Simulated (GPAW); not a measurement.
## How little is enough? Convergence of the optics of GaP

Aim: the local-field cutoff that the static response and the spectrum of GaP need.

Program: GPAW 26.7.0. Level of theory: DFT, PBE, plane-wave PAW (GPAW data sets), scalar-relativistic, RPA, optical limit. Results are calculated unless marked as measured.

## (1) The starting structure

The structure is cubic, space group F-43m (No. 216). Conventional cell: a = 5.451 Å, b = 5.451 Å, c = 5.451 Å, α = 90.00°, β = 90.00°, γ = 90.00°. Nearest to Ga lie 4 P at 2.36 Å. Nearest to P lie 4 Ga at 2.36 Å. Farther neighbours are not listed.

## (2) Ground state

The self-consistent density comes first; it also tells whether there is a gap, which decides the occupations and the need for a Drude term.

Contents of gs.py:

```python
from ase import Atoms
from ase.dft.bandgap import bandgap
from gpaw import GPAW, PW, FermiDirac

atoms = Atoms(['Ga', 'P'],
              cell=[[0.000000000000, 2.725250000000, 2.725250000000],
                    [2.725250000000, 0.000000000000, 2.725250000000],
                    [2.725250000000, 2.725250000000, 0.000000000000]],
              scaled_positions=[[0.000000000000, 0.000000000000, 0.000000000000],
                                [0.750000000000, 0.750000000000, 0.750000000000]],
              pbc=[True, True, True])
atoms.calc = GPAW(mode=PW(550), xc='PBE', kpts={'size': (8, 8, 8), 'gamma': True},
                  occupations=FermiDirac(0.05), maxiter=150, txt='gs.txt')
print('energy (eV)', atoms.get_potential_energy())
print('Fermi level (eV)', atoms.calc.get_fermi_level())
print('valence electrons', atoms.calc.get_number_of_electrons())
print('gap (eV)', bandgap(atoms.calc, output=None)[0])
print('direct gap (eV)', bandgap(atoms.calc, direct=True, output=None)[0])
atoms.calc.write('gs.gpw')
```

Run with:

```sh
$ OMP_NUM_THREADS=1 python gs.py
```

Numbers of over 12 decimals in the logs are rounded to 6 here.

Output:

```text
__  _  _
 | _ |_)|_||  |
 |__||  | ||/\| - 26.7.0

Versions:
  Python: 3.12.14
  ASE:    3.29.0
  Numpy:  2.5.5
  Scipy:  1.18.1
  Libxc:  7.0.0

Input parameters:
  mode=PW(ecut=550.0),
  kpts=MonkhorstPack(size=(8, 8, 8), gamma=True),
  maxiter=150,
  occupations=Occupations(name='fermi-dirac', width=0.05, fixmagmom=False),
  xc=XC(name='PBE')

Diagonalizing LCAO Hamiltonian
Converting LCAO to pw mode

[...]
|          6 |         8.885 |     0.000 |
|          7 |         8.885 |     0.000 |

Gap: 1.668 eV
Transition (v -> c):
  (s=0, k=0, n=3, [0.00, 0.00, 0.00]) -> (s=0, k=24, n=4, [0.50, 0.50, 0.00])
Direct/indirect transitions are different
Direct gap: 1.895 eV
Transition at: (s=0, k=0, n=3, [0.00, 0.00, 0.00])

--- standard output ---
energy (eV) -9.037042
Fermi level (eV) 5.756673
valence electrons 8.0
gap (eV) 1.668400
direct gap (eV) 1.894894
[key lines of the parts left out:]
Converged in 8 steps
Free energy:      -9.037042
dipole moment: (-10.820140, -10.820140, -10.820140)  # |e|*Ang
```

Wall time 5.4 s (1 thread of Arm Neoverse V2, shared host); peak memory 0.14 GiB.

There is a gap, 1.67 eV on this mesh (points off the mesh can give less), so no carriers' term is needed.

## (3) Bands for the response

At the fixed density, many empty bands are solved on the mesh of the response, since the spectrum sums over them.

Contents of nscf.py:

```python
from ase.dft.bandgap import bandgap
from gpaw import GPAW, FermiDirac

calc = GPAW('gs.gpw').fixed_density(kpts={'size': (13, 13, 13), 'gamma': True}, nbands=34, convergence={'bands': 28},
                                    occupations=FermiDirac(0.001), txt='nscf.txt')
print('gap (eV)', bandgap(calc, output=None)[0])
print('direct gap (eV)', bandgap(calc, direct=True, output=None)[0])
print('top band over the Fermi level (eV)', min(calc.get_eigenvalues(kpt=k)[27] for k in range(len(calc.get_ibz_k_points()))) - calc.get_fermi_level())
calc.write('full.gpw', mode='all')
```

Run with:

```sh
$ OMP_NUM_THREADS=1 python nscf.py
```

Output:

```text
Diagonalizing LCAO Hamiltonian
Converting LCAO to pw mode
convergence criteria:
- Maximum integral of absolute [eigenst]ate change: 4e-08 eV^2 / valence electron
maximum number of iterations: 150

SCF iterations
|iter     |      energy | eigst |  dens |
|iter:   1||             | +3.62 |       |
|iter:   2||             | +1.86 |       |
|iter:   3||             | -0.20 |       |
[...]
|iter:   7||             | -6.36 |       |
|iter:   8||             | -7.21 |       |
|iter:   9||             | -7.92c|       |
SCF steps: 9
  __  _  _
 | _ |_)|_||  |
 |__||  | ||/\| - 26.7.0

Versions:
  Python: 3.12.14
  ASE:    3.29.0
  Numpy:  2.5.5
  Scipy:  1.18.1
  Libxc:  7.0.0

Input parameters:
  mode=PW(ecut=550.0),
  convergence={'bands': 28},
  gpts=array([21, 21, 21]),
  kpts=MonkhorstPack(size=(13, 13, 13), gamma=True),
  maxiter=150,
  nbands=34,
  occupations=Occupations(name='fermi-dirac', width=0.001, fixmagmom=False),
  parallel={},
  xc=XC(name='PBE')

--- standard output ---
gap (eV) 1.633598
direct gap (eV) 1.894894
top band over the Fermi level (eV) 28.831290
```

It took 53 s on 1 thread; peak memory 0.21 GiB.

## (4) Dielectric function, RPA

Transitions between filled and empty bands, summed over the zone, give the optical response, so mesh, band count and broadening shape it.

The induced potential is part of this response.

Contents of df.py:

```python
from gpaw.response.df import DielectricFunction

df = DielectricFunction('full.gpw', frequencies={'type': 'nonlinear', 'domega0': 0.03, 'omega2': 8},
                        ecut=70,
                        eta=0.12,
                        nbands=28,
                        txt='df.txt')
for direction in ['x']:
    df.get_dielectric_function(xc='RPA', direction=direction, filename=f'df_{direction}.csv')
```

Run with:

```sh
$ OMP_NUM_THREADS=1 python df.py
```

Output:

```text
Using integrator: PointIntegrator
NonLinearFrequencyDescriptor(from 0.000 to 46.548 eV, 456 points)
Nonperiodic BCs:  [False False False]
Using integrator: PointIntegrator
NonLinearFrequencyDescriptor(from 0.000 to 46.548 eV, 456 points)
Nonperiodic BCs:  [False False False]

Calculating chi0 body with:
    Ground state adapter containing:
    Number of spins: 1
    Number of kpoints: 2197
    Number of irreducible kpoints: 84
    Number of completely occupied states: 4
    Number of partially occupied states: 4

    Linear response parametrization:
    q_c: [0.0, 0.0, 0.0]
[...]
Calculating chi0 optical extensions with:
    Ground state adapter containing:
    Number of spins: 1
    Number of kpoints: 2197
    Number of irreducible kpoints: 84
    Number of completely occupied states: 4
    Number of partially occupied states: 4

    Linear response parametrization:
    Number of frequency points: 456
    Planewave cutoff: 70.0
    Number of bands: 28
    Number of planewaves: 59
    Broadening (eta): 0.12
Integrating chi0 head and wings.

Symmetries of q_c:
    Direct symmetries (Uq -> q): 24
    Indirect symmetries (TUq -> q): 24
In total 48 allowed symmetries.

84 groups of equivalent kpoints. 96.176604% reduction.

Integral kind: spectral function wings
```

Elapsed: 6.8 s, on 1 thread; peak memory 0.27 GiB.

The Im ε, E ∥ x has structure finer than the step of the table below, so its rows give means over 0.5 eV, whole bins alone (the curve runs from 0 to 14.0 eV). Peaks (eV: height): 2.86: 10.1, 4.47: 21.8, 5.08: 19.6, 6.66: 8.99.

Values under the direct gap are tails of Lorentzian lines. Im ε, E ∥ x against photon energy; means over each step:

photon energy (eV), Im ε, E ∥ x and a bar:
```
      0.5        0.1 
      1.0        0.1 
      1.5        0.3 
      2.0        1.0 #
      2.5        3.1 #####
      3.0        8.4 ##############
      3.5       10.0 ################
      4.0       13.9 #######################
      4.5       18.1 ##############################
      5.0       17.1 ############################
      5.5        9.8 ################
      6.0        7.7 #############
      6.5        7.6 #############
      7.0        4.9 ########
      7.5        3.5 ######
      8.0        2.7 ####
      8.5        2.4 ####
      9.0        2.4 ####
      9.5        1.9 ###
     10.0        1.7 ###
     10.5        1.4 ##
     11.0        1.2 ##
     11.5        1.0 ##
     12.0        0.8 #
     12.5        0.7 #
     13.0        0.6 #
     13.5        0.5 #
```

## (5) Local-field cutoff

This series holds local fields. The dielectric matrix grows with this cutoff, and its cost grows faster.

df.py, as its differences from that of step 4:

```diff
@@ -3,3 +3,3 @@
 df = DielectricFunction('full.gpw', frequencies={'type': 'nonlinear', 'domega0': 0.03, 'omega2': 8},
-                        ecut=70,
+                        ecut=20,
                         eta=0.12,
```

The other runs of the series differ from it in this setting alone.

| local-field cutoff | electronic dielectric constant ε∞, mean over x, y and z (by symmetry where fewer were run) | against the last (%) | main peak (eV) | curve against the last (%) | time | memory (GiB) |
| --- | --- | --- | --- | --- | --- | --- |
| 20 eV | 9.872 | +5.28 | 4.45 | 8.6 | 59 s | 0.2 |
| 35 eV | 9.782 | +4.32 | 4.45 | 7.3 | 59 s | 0.2 |
| 50 eV | 9.632 | +2.72 | 4.46 | 4.2 | 59 s | 0.22 |
| 70 eV | 9.401 | +0.26 | 4.46 | 0.4 | 60 s | 0.27 |
| 90 eV | 9.398 | +0.23 | 4.46 | 0.4 | 60 s | 0.29 |
| 110 eV | 9.381 | +0.05 | 4.46 | 0.1 | 62 s | 0.46 |
| 140 eV | 9.377 | +0.01 | 4.46 | 0.0 | 66 s | 0.79 |
| 180 eV | 9.377 | +0.00 | 4.46 | 0.0 | 72 s | 1.3 |
| 230 eV | 9.376 | +0.00 | 4.46 | 0.0 | 90 s | 2.5 |

The curve's departure is the area between Im ε of a run and of the last, over the area under the last, as far as both reach. Times are for 1 thread of Arm Neoverse V2, shared host, the bands' step included.

The runs together. Table of Im ε by photon energy; read off at these points:

| photon energy (eV) | 20 eV | 90 eV | 230 eV |
| --- | --- | --- | --- |
| 0.000 | 0 | 0 | 0 |
| 0.250 | 0.0332 | 0.0300 | 0.0299 |
| 0.500 | 0.0686 | 0.0621 | 0.0618 |
| 0.750 | 0.109 | 0.0987 | 0.0983 |
| 1.000 | 0.160 | 0.144 | 0.143 |
| 1.250 | 0.229 | 0.206 | 0.205 |
| 1.500 | 0.343 | 0.309 | 0.308 |
| 1.750 | 0.677 | 0.611 | 0.609 |
| 2.000 | 1.03 | 0.923 | 0.919 |
| 2.250 | 1.52 | 1.34 | 1.33 |
| 2.500 | 3.38 | 2.96 | 2.95 |
| 2.750 | 7.93 | 6.72 | 6.67 |
| 2.859 | 11.6 | 10.1 | 10.1 |
| 3.000 | 8.42 | 7.38 | 7.34 |
| 3.250 | 10.4 | 8.91 | 8.86 |
| 3.500 | 11.9 | 10.2 | 10.1 |
| 3.750 | 11.6 | 10.00 | 9.93 |
| 4.000 | 16.1 | 14.0 | 13.9 |
| 4.250 | 19.6 | 17.9 | 17.8 |
| 4.500 | 21.7 | 21.1 | 21.1 |
| 4.750 | 14.6 | 13.7 | 13.7 |
| 5.000 | 18.7 | 18.5 | 18.5 |
| 5.077 | 18.8 | 19.5 | 19.5 |
| 5.250 | 12.7 | 14.1 | 14.2 |
| 5.500 | 8.58 | 9.27 | 9.30 |
| 5.750 | 8.56 | 8.88 | 8.89 |
| 6.000 | 7.22 | 7.60 | 7.61 |
| 6.250 | 5.73 | 5.86 | 5.86 |
| 6.500 | 7.70 | 7.81 | 7.81 |
| 6.602 | 8.39 | 8.77 | 8.78 |
| 6.750 | 7.07 | 7.83 | 7.88 |
| 7.000 | 4.11 | 4.44 | 4.46 |
| 7.250 | 3.23 | 3.50 | 3.52 |
| 7.500 | 3.34 | 3.57 | 3.58 |
| 7.750 | 3.20 | 3.48 | 3.50 |
| 8.000 | 2.44 | 2.60 | 2.61 |
| 8.250 | 2.25 | 2.40 | 2.41 |
| 8.500 | 2.20 | 2.32 | 2.33 |
| 8.750 | 2.43 | 2.57 | 2.58 |
| 9.000 | 2.31 | 2.39 | 2.40 |
| 9.250 | 2.07 | 2.19 | 2.20 |
| 9.500 | 1.77 | 1.85 | 1.85 |
| 9.750 | 1.53 | 1.60 | 1.60 |
| 10.000 | 1.60 | 1.65 | 1.65 |
| 10.250 | 1.82 | 1.88 | 1.88 |
| 10.500 | 1.35 | 1.40 | 1.41 |
| 10.750 | 1.03 | 1.06 | 1.06 |
| 11.000 | 1.29 | 1.30 | 1.30 |
| 11.250 | 1.09 | 1.11 | 1.11 |
| 11.500 | 0.978 | 1.00 | 1.01 |
| 11.750 | 0.863 | 0.879 | 0.879 |
| 12.000 | 0.822 | 0.846 | 0.847 |
| 12.250 | 0.666 | 0.683 | 0.684 |
| 12.500 | 0.743 | 0.765 | 0.766 |
| 12.750 | 0.678 | 0.693 | 0.694 |
| 13.000 | 0.581 | 0.598 | 0.599 |
| 13.250 | 0.503 | 0.511 | 0.512 |
| 13.500 | 0.559 | 0.565 | 0.566 |
| 13.750 | 0.522 | 0.532 | 0.533 |

From 70 eV on, the result stays within 1 % of the last run, at 66 % of its time. The whole curve is within 5 % from 50 eV on.

## (6) Results

```yaml
local_field_cutoff: 70 eV (9.401, 60 s)
```

**Reading.** Settings that hold the static response within 1 %: local-field cutoff: 70 eV. The cheapest run is off by 5.3 %. For the whole curve within 5 %: local-field cutoff: 50 eV. The other settings weren't varied here. Convergence concerns the numerics only. Excitons and phonon-assisted transitions are missing; PBE gaps are as a rule too small, which pulls the onset down and ε∞ up. The sum runs over mesh points, so small or evenly spaced maxima can still be ripples of the mesh.

[Machine, clock and banner lines and Python warnings are left out of the logs.]

[Logs are printed without paths, hosts, clocks, repeated set-up lines and the standing remarks that a program may print on its own settings, such as how far it seeks lower states.]

[Hosts, paths, dates, database ids (printed as entryN), source tags and the programs' standing remarks are cut or masked in the printed files.]
